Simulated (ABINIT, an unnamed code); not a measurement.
## W (Tungsten): heat capacity C_V against temperature, fitted and tested on a withheld row

System: W (Tungsten), 1 W in the cell, space group Im-3m. Cell as run: a = 2.757, b = 2.757, c = 2.757 Å, angles 109.5, 109.5, 109.5°, 1 atoms.

Method: DFT PBE, scalar-relativistic, plane waves, PseudoDojo norm-conserving pseudopotentials (ABINIT 10.8.3). Settings shared by all rows: cutoff 31 Ha, 16×16×16 k-mesh, nonlocal form Legendre, Gaussian occupations, smearing width 0.01 Ha, 4×4×4 q-mesh, DOS mesh 20×20×20. These meshes don't fix the electron-phonon coupling of W (Tungsten): λ on the q mesh runs from 0.23 to 0.38 with the way of summing, weak coupling throughout. λ is 0.23 by tetrahedra on the dense mesh and 0.29 by the unnamed code's sums without a broadening; neither is converged in the meshes. These are harmonic frequencies at zero temperature: anharmonic shifts and linewidths and thermal expansion are left out. Spin-orbit coupling is left out, which can matter for the heavy elements here. The cutoff lies under the value recommended for these files.

Harmonic thermodynamic functions per atom, summed over the density of states scaled to three modes an atom; melting is ignored.

Results; the value marked ? is withheld:

| temperature (K) | heat capacity C_V (J/mol-atom/K) |
| --- | --- |
| 0 | 0.00 |
| 50 | 6.36 |
| 100 | 16.55 |
| 200 | 22.37 |
| 300 | 23.75 |
| 400 | 24.26 |
| 500 | ? |
| 600 | 24.64 |
| 700 | 24.72 |
| 800 | 24.77 |
| 900 | 24.81 |
| 1000 | 24.83 |

Q: Choose a law, fit it, and give the withheld heat capacity C_V (temperature = 500 K).

**Law.** At high temperature the harmonic heat capacity approaches 3R as C_V = 3R (1 − Θ²/20T² + b/T⁴), a parabola in 1/T², with Θ the second-moment Debye temperature. Only rows above 0.85 × 3R are used. In symbols, C_V = c0 + c1 w + c2 w², w = 10⁴/T², with heat capacity C_V in J/mol-atom/K.

**Fit.** Least squares on 8 rows gives c0 = 24.9442, c1 = -11.1193 and c2 = 3.2904.

| temperature (K) | w | computed | fit | computed − fit |
| --- | --- | --- | --- | --- |
| 200 | 0.25 | 22.37 | 22.370 | 0.000 |
| 300 | 0.11111 | 23.75 | 23.749 | 0.001 |
| 400 | 0.0625 | 24.26 | 24.262 | -0.002 |
| 600 | 0.027778 | 24.64 | 24.638 | 0.002 |
| 700 | 0.020408 | 24.72 | 24.719 | 0.001 |
| 800 | 0.015625 | 24.77 | 24.771 | -0.001 |
| 900 | 0.012346 | 24.81 | 24.807 | 0.003 |
| 1000 | 0.01 | 24.83 | 24.833 | -0.003 |

The intercept, 24.94, stands against 3R = 24.94 J/(mol K). From the linear term, Θ = √(−20 × 10⁴ c1 / c0) = 299 K.

**Prediction.** At temperature = 500 K, w = 0.04, so the law predicts 24.505 J/mol-atom/K. The computed value is 24.51 J/mol-atom/K, within one unit of its last digit of the prediction. The row lies between fitted rows, so this is an interpolation. The miss is of the size of the rounding of the printed values.

Wall times in the study that this comes from, which may hold more runs than are used here (ABINIT, PBE, W, 1 atom, k-mesh 16×16×16, cutoff 31 Ha), on shared hosts:

| run | q-mesh | hardware | wall time |
| --- | --- | --- | --- |
| single point | – | 16 MPI ranks of Arm Neoverse V2 | 5.5 s |
| phonons by linear response | 4×4×4 | 16 MPI ranks of Arm Neoverse V2 | 14 min |
| phonon density of states | 4×4×4 | 1 thread of Arm Neoverse V2 | 0.68 s |

Each time is that of one step. Some steps read the files of earlier runs, which need not all be listed here.

[Hosts, paths, dates, database ids (printed as entryN), source tags and the programs' standing remarks are cut or masked in the printed files.]
